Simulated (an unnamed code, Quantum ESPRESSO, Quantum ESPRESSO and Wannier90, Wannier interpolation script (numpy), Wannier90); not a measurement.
# CaTl: intrinsic spin Hall effect

Aim: the intrinsic spin Hall conductivity of CaTl and its change with filling.

Calculated with Quantum ESPRESSO and Wannier90; PBE, plane waves, spinors with spin–orbit coupling; Wannier interpolation.

Report form: the programs' logs are mostly left out.

## Step 1: The starting structure

It takes space group Pm-3m (No. 221, cubic). Conventional cell: a = 3.847 Å, b = 3.847 Å, c = 3.847 Å, α = 90.00°, β = 90.00°, γ = 90.00°. Ca has 8 Tl at 3.33 Å nearest. Tl has 8 Ca at 3.33 Å nearest. Farther neighbours are not listed.

As a file:

```cif
data_structure
_symmetry_space_group_name_H-M 'P 1'
_symmetry_Int_Tables_number 1
_cell_length_a 3.8470
_cell_length_b 3.8470
_cell_length_c 3.8470
_cell_angle_alpha 90.000
_cell_angle_beta 90.000
_cell_angle_gamma 90.000
_cell_volume 56.93
loop_
_atom_site_label
_atom_site_type_symbol
_atom_site_fract_x
_atom_site_fract_y
_atom_site_fract_z
_atom_site_occupancy
Ca1 Ca 0.00000 0.00000 0.00000 1
Tl2 Tl 0.50000 0.50000 0.50000 1
```

The cell is taken from the Crystallography Open Database. 

## Step 2: The state with spin–orbit coupling

A spin Hall current needs spin–orbit coupling here, so the states are spinors from the start. The run fixes the density and the energy scale for the windows of the Wannier step.

Contents of scf.in:

```
&control
  calculation = 'scf', prefix = 'w', outdir = './tmp', pseudo_dir = './pseudo'
/
&system
  ibrav = 0, nat = 2, ntyp = 2
  ecutwfc = 58
  occupations = 'smearing', smearing = 'fd', degauss = 0.003675
  nbnd = 47
  noncolin = .true., lspinorb = .true.
/
&electrons
  conv_thr = 1e-09, mixing_beta = 0.4, mixing_mode = 'plain', electron_maxstep = 100
/
CELL_PARAMETERS angstrom
 3.84700000 0.00000000 0.00000000
 0.00000000 3.84700000 0.00000000
 0.00000000 0.00000000 3.84700000
ATOMIC_SPECIES
 Ca 1.0 Ca.upf
 Tl 1.0 Tl.upf
ATOMIC_POSITIONS crystal
 Ca 0.00000000 0.00000000 0.00000000
 Tl 0.50000000 0.50000000 0.50000000
K_POINTS automatic
 6 6 6 0 0 0
```

On the command line:

```sh
$ OMP_NUM_THREADS=1 mpirun -n 2 pw.x -nk 2 -in scf.in > scf.out
```

It took 36 s on 2 MPI ranks of Arm Neoverse V2, shared host.

Numbers from this step:

```yaml
fermi_energy: 9.586 eV
```

The run, held to time reversal, converged; its Fermi energy lies at 9.59 eV on this program's zero.

## Step 3: Reference path

A path that lies mostly off the mesh serves as the test of the interpolation.

Contents of bands.in:

```
&control
  calculation = 'bands', prefix = 'w', outdir = './tmp', pseudo_dir = './pseudo', verbosity = 'low'
/
&system
  ibrav = 0, nat = 2, ntyp = 2
  ecutwfc = 58
  occupations = 'smearing', smearing = 'fd', degauss = 0.003675
  nbnd = 47
  noncolin = .true., lspinorb = .true.
/
&electrons
  conv_thr = 1e-09, mixing_beta = 0.4, mixing_mode = 'plain', electron_maxstep = 100, diago_full_acc = .true.
/
CELL_PARAMETERS angstrom
 3.84700000 0.00000000 0.00000000
 0.00000000 3.84700000 0.00000000
 0.00000000 0.00000000 3.84700000
ATOMIC_SPECIES
 Ca 1.0 Ca.upf
 Tl 1.0 Tl.upf
ATOMIC_POSITIONS crystal
 Ca 0.00000000 0.00000000 0.00000000
 Tl 0.50000000 0.50000000 0.50000000
K_POINTS crystal_b
6
 0.00000000 0.00000000 0.00000000 10
 0.00000000 0.50000000 0.00000000 10
 0.50000000 0.50000000 0.00000000 10
 0.00000000 0.00000000 0.00000000 10
 0.50000000 0.50000000 0.50000000 10
 0.00000000 0.50000000 0.00000000 10
```

On the command line:

```sh
$ OMP_NUM_THREADS=1 mpirun -n 2 pw.x -nk 2 -in bands.in > bands.out
```

Elapsed: 91 s, on 2 MPI ranks.

## Step 4: Non-self-consistent run

This interface needs every point of a uniform mesh, without symmetry, and many empty states for the outer window.

Contents of nscf.in:

```
&control
  calculation = 'nscf', prefix = 'w', outdir = './tmp', pseudo_dir = './pseudo', verbosity = 'low'
/
&system
  ibrav = 0, nat = 2, ntyp = 2
  ecutwfc = 58
  occupations = 'smearing', smearing = 'fd', degauss = 0.003675
  nbnd = 72
  noncolin = .true., lspinorb = .true.
  nosym = .true., noinv = .true.
/
&electrons
  conv_thr = 1e-09, mixing_beta = 0.4, mixing_mode = 'plain', electron_maxstep = 100, diago_full_acc = .true.
/
CELL_PARAMETERS angstrom
 3.84700000 0.00000000 0.00000000
 0.00000000 3.84700000 0.00000000
 0.00000000 0.00000000 3.84700000
ATOMIC_SPECIES
 Ca 1.0 Ca.upf
 Tl 1.0 Tl.upf
ATOMIC_POSITIONS crystal
 Ca 0.00000000 0.00000000 0.00000000
 Tl 0.50000000 0.50000000 0.50000000
K_POINTS crystal
64
 0.0000000000 0.0000000000 0.0000000000 0.01562500
 0.0000000000 0.0000000000 0.2500000000 0.01562500
 0.0000000000 0.0000000000 0.5000000000 0.01562500
 ... (the rest of the uniform mesh)
```

On the command line:

```sh
$ OMP_NUM_THREADS=1 mpirun -n 2 pw.x -nk 2 -in nscf.in > nscf.out
```

It took 3 min on 2 MPI ranks; 6.1 min of CPU time.

## Step 5: The interface to Wannier90

Overlaps between neighbouring points give spreads and the position operator; the spin matrices serve the spin current.

Contents of pw2wan.in:

```
&inputpp
  outdir = './tmp', prefix = 'w', seedname = 'w'
  write_mmn = .true., write_amn = .true., write_spn = .true., spn_formatted = .true.
/
```

On the command line:

```sh
$ OMP_NUM_THREADS=1 mpirun -n 2 pw2wannier90.x -in pw2wan.in > pw2wannier90.out
```

It took 30 s on 2 MPI ranks.

## Step 6: Wannier90

The subspace is chosen for smoothness across the zone with the frozen states kept; with no localisation steps the functions are the projections of the trial orbitals on that subspace.

Contents of w.win:

```
num_wann = 26
num_bands = 54
exclude_bands = 1-18
dis_win_max = 32.87
dis_froz_max = 12.59
dis_num_iter = 100
dis_conv_tol = 1e-7
dis_mix_ratio = 0.8
num_iter = 0
conv_tol = 1e-6
conv_window = 4
num_print_cycles = 50
guiding_centres = true
spinors = true
spn_formatted = true
write_u_matrices = true
begin projections
f=0.000000,0.000000,0.000000:s;p;d
f=0.500000,0.500000,0.500000:s;p
end projections
begin unit_cell_cart
ang
 3.84700000 0.00000000 0.00000000
 0.00000000 3.84700000 0.00000000
 0.00000000 0.00000000 3.84700000
end unit_cell_cart
begin atoms_frac
Ca 0.00000000 0.00000000 0.00000000
Tl 0.50000000 0.50000000 0.50000000
end atoms_frac
mp_grid = 4 4 4
begin kpoints
 0.0000000000 0.0000000000 0.0000000000
 0.0000000000 0.0000000000 0.2500000000
 0.0000000000 0.0000000000 0.5000000000
 ... (the rest of the uniform mesh)
end kpoints
```

On the command line:

```sh
$ OMP_NUM_THREADS=1 mpirun -n 2 wannier90.x w > wannier90.out
```

Read from the output:

* gauge-invariant spread: 34.80 Å²
* diagonal spread: 5.20e-4 Å²
* off-diagonal spread: 22.60 Å²
* total spread: 57.40 Å²

## Step 7: Check of the interpolation

Before any sum the model is held against the path.

Contents of w.win:

```
(the same file with)
geninterp = true
```

On the command line:

```sh
$ OMP_NUM_THREADS=1 postw90.x w > geninterp.out
```

Wannier model against the run's bands. Electronic bands along the path, in eV, zero at the Fermi level; # counts the bands kept:

```csv
point,#3,#4,#5,#6,#7,#8,#9,#10
Γ,1.29,1.29,1.29,1.29,1.98,1.98,3.48,3.48
halfway,-1.17,-1.17,1.40,1.40,1.81,1.81,2.35,2.35
X,-3.42,-3.42,1.41,1.41,1.52,1.52,1.85,1.85
halfway,-2.67,-2.67,0.12,0.12,1.66,1.66,2.27,2.27
M,-1.73,-1.73,-1.09,-1.09,0.91,0.91,3.22,3.22
halfway,-0.99,-0.99,-0.31,-0.31,1.93,1.93,2.28,2.28
Γ,1.29,1.29,1.29,1.29,1.98,1.98,3.48,3.48
halfway,-0.68,-0.68,0.02,0.02,0.14,0.14,2.61,2.61
R,-1.99,-1.99,-1.13,-1.13,-1.13,-1.13,3.84,3.84
halfway,-2.16,-2.16,-0.13,-0.13,1.36,1.36,2.23,2.23
X,-3.42,-3.42,1.41,1.41,1.52,1.52,1.85,1.85
```

The same for DFT:

```csv
point,#3,#4,#5,#6,#7,#8,#9,#10
Γ,1.29,1.29,1.29,1.29,1.98,1.98,3.48,3.48
X,-3.42,-3.42,1.41,1.41,1.52,1.52,1.85,1.85
M,-1.73,-1.73,-1.09,-1.09,0.91,0.91,3.18,3.18
Γ,1.29,1.29,1.29,1.29,1.98,1.98,3.48,3.48
R,-1.99,-1.99,-1.13,-1.13,-1.13,-1.13,3.84,3.84
X,-3.42,-3.42,1.41,1.41,1.52,1.52,1.85,1.85
```

Numbers from this step:

```yaml
miss_along_the_path_near_the_fermi_energy_r_m_s: 0.0216 eV
miss_along_the_path_near_the_fermi_energy_largest: 0.0661 eV
```

## Step 8: Sums over the zone

The spin Berry curvature peaks sharply where spin–orbit coupling splits states near the Fermi energy, so the sum is repeated on finer meshes, and a temperature smooths the occupation step.

A script takes Wannier90's subspace and gauge as they are, with no iterations of its own, and reads the exact spin matrices. Pairs of states closer than 0.02 eV are damped in the spin and orbital sums (the key broadening serves the optics alone). Meshes are rounded to multiples of the Wannier mesh, and the results are averaged over the point group, which imposes its zeros and equalities. The key l_leaves_out drops the listed p shells from the orbital operator. 

Contents of berry.in:

```
seed = w
model = wannier90
reduce_mesh = true
fermi_energy = 9.58615
temperature = 300
threads = 2
electrons = 5
meshes = 24 24 24  56 56 56  80 80 80
outer_window = 1.03 32.87
frozen_window = 1.03 12.59
l_leaves_out = 2  # p shells of the metals
broadening = 0.2
```

On the command line:

```sh
$ python berry.py berry.in
```

The job ended after 27 s (2 threads; peak memory 0.21 GiB).

Counting electrons on the dense mesh moves the Fermi energy by -55 meV from the typed one; the mesh and smearing of the self-consistent run and the miss of the model all enter. All sums of the script use the moved value.

The model follows the run's bands within 1.5 eV of the Fermi energy to 22 meV r.m.s. and 66 meV at worst, inside the 50 and 400 meV that were set as limits.

On the meshes from coarse to fine the spin Hall component z:xy at 300 K reads 55, 53 and 52 (hbar/e) S/cm. The last step changes it by about 1 %, so at the Fermi energy the sum has settled for this model.

T = 300 K, mesh [80, 80, 80]. Spin Hall conductivity, z:xy = x:yz = y:zx against shift of the Fermi energy, zero at the neutral filling:

```csv
shift of the Fermi energy (eV),"spin Hall conductivity, z:xy = x:yz = y:zx ((hbar/e) S/cm)"
-1.50,-28.7
-1.40,-22.8
-1.30,-14
-1.20,-3.4
-1.10,-3.1
-1.00,-32
-0.90,-4.3
-0.80,30.1
-0.65,68.9
-0.55,85.4
-0.45,94.5
-0.35,96.6
-0.25,91.9
-0.15,80.6
-0.05,62.5
0.00,52
0.05,40.7
0.15,33.9
0.25,54.8
0.35,69.9
0.45,70.4
0.55,59.1
0.65,41.1
0.80,11.6
0.90,-6.7
1.00,-22
1.10,-32.5
1.20,-31.7
1.30,1.7
1.40,64.4
1.50,103
```

The orbital current is built from atom-centred L of d and f shells and p of p-block atoms; its size, and at times its sign, hang on that choice and on the model.

T = 300 K, mesh [80, 80, 80]. Orbital Hall conductivity, z:xy = x:yz = y:zx against shift of the Fermi energy, zero at the neutral filling:

```csv
shift of the Fermi energy (eV),"orbital Hall conductivity, z:xy = x:yz = y:zx ((hbar/e) S/cm)"
-1.50,772
-1.40,843
-1.30,903
-1.20,956
-1.10,991
-1.00,961
-0.90,927
-0.80,896
-0.65,847
-0.55,813
-0.45,776
-0.35,737
-0.25,696
-0.15,654
-0.05,613
0.00,593
0.05,574
0.15,555
0.25,571
0.35,599
0.45,630
0.55,664
0.65,706
0.80,785
0.90,853
1.00,936
1.10,1038
1.20,1170
1.30,1358
1.40,1591
1.50,1764
```

## Step 9: Spin Hall conductivity by postw90

postw90 gives one component by its own formula, as a check of size and sign.

Contents of w.win:

```
(the same file with)
berry = true
berry_task = shc
shc_method = qiao
berry_kmesh = 20 20 20
shc_alpha = 1
shc_beta = 2
shc_gamma = 3
kubo_adpt_smr = false
kubo_smr_fixed_en_width = 0.02
fermi_energy_min = 8.5861
fermi_energy_max = 10.5861
fermi_energy_step = 0.1
```

On the command line:

```sh
$ OMP_NUM_THREADS=1 mpirun -n 2 postw90.x w > shc.out
```

T = 0 K, mesh [20, 20, 20]. Table of spin Hall conductivity, z:xy by shift of the Fermi energy, zero at the Fermi energy typed for the model:

```csv
shift of the Fermi energy (eV),"spin Hall conductivity, z:xy ((hbar/e) S/cm)"
-1.000,-52
-0.900,-10
-0.800,36.9
-0.700,45.5
-0.600,66.6
-0.500,59.1
-0.400,74.4
-0.300,81.2
-0.200,61.8
-0.100,39.5
0.000,41.7
0.100,-331
0.200,73.5
0.300,87.2
0.400,-918
0.500,94.9
0.600,30
0.700,-87.9
0.800,-97.6
0.900,-26
1.000,-34.1
```

The scan is centred on the Fermi energy typed for the model. At zero temperature and on this coarse mesh it is a rough check: at zero shift it gives 41.7, and the dense sum at 300 K gave 52 for this component, at a Fermi energy moved by -55 meV.

## Step 10: A check by hand

The volume an atom is 28.47 Å³, and its cube root, d = 3.05 Å, serves as a length scale. One conductance quantum over that length gives (e²/h)/d = 3.874×10⁻⁵ S / 3.05×10⁻⁸ cm = 1270 S/cm. The computed 52 (ħ/e) × S/cm is 0.04 of that. For a sample with a resistivity of 50 μΩ cm (σ = 2×10⁴ S/cm, a value assumed for the example) the spin Hall angle, θ = (2e/ħ) σ_s/σ, would be 2 × 52/20000 = 0.52 %; authors who leave out the factor 2 quote half of that.

## Step 11: What came out

- spin Hall conductivity z:xy (spin:current,field) at 300 K: 52 (hbar/e) S/cm
- orbital Hall conductivity z:xy at 300 K, atom-centred L of d and f shells and p of p-block atoms: 593 (hbar/e) S/cm
- Wannier functions: 26, miss along the path 22 meV r.m.s. near the Fermi energy

In words: The spin Hall conductivity z:xy is 52 (hbar/e) S/cm, a small value. Within ±1.0 eV this spin Hall component is largest in size, about 97, with the Fermi energy shifted by -0.40 eV, and it changes sign in that range; away from zero shift the mesh wasn't checked. Only the intrinsic part is computed; wherever there are carriers, scattering adds side-jump and skew parts of either sign.

[Logs and program files are shortened in this print: banners, set-up blocks, solver, clock and traceback lines can be left out without a mark of their own.]

[Logs are printed without paths, hosts, clocks, repeated set-up lines and the standing remarks that a program may print on its own settings, such as how far it seeks lower states.]

[Hosts, paths, dates, database ids (printed as entryN), source tags and the programs' standing remarks are cut or masked in the printed files.]

[Where a cell is said to come from a database of computed structures, the database is the Materials Project.]

[Lattice constants of own cells that a recipe calls measured were typed without a cited source.]

[This study's Quantum ESPRESSO runs used version 7.5.]
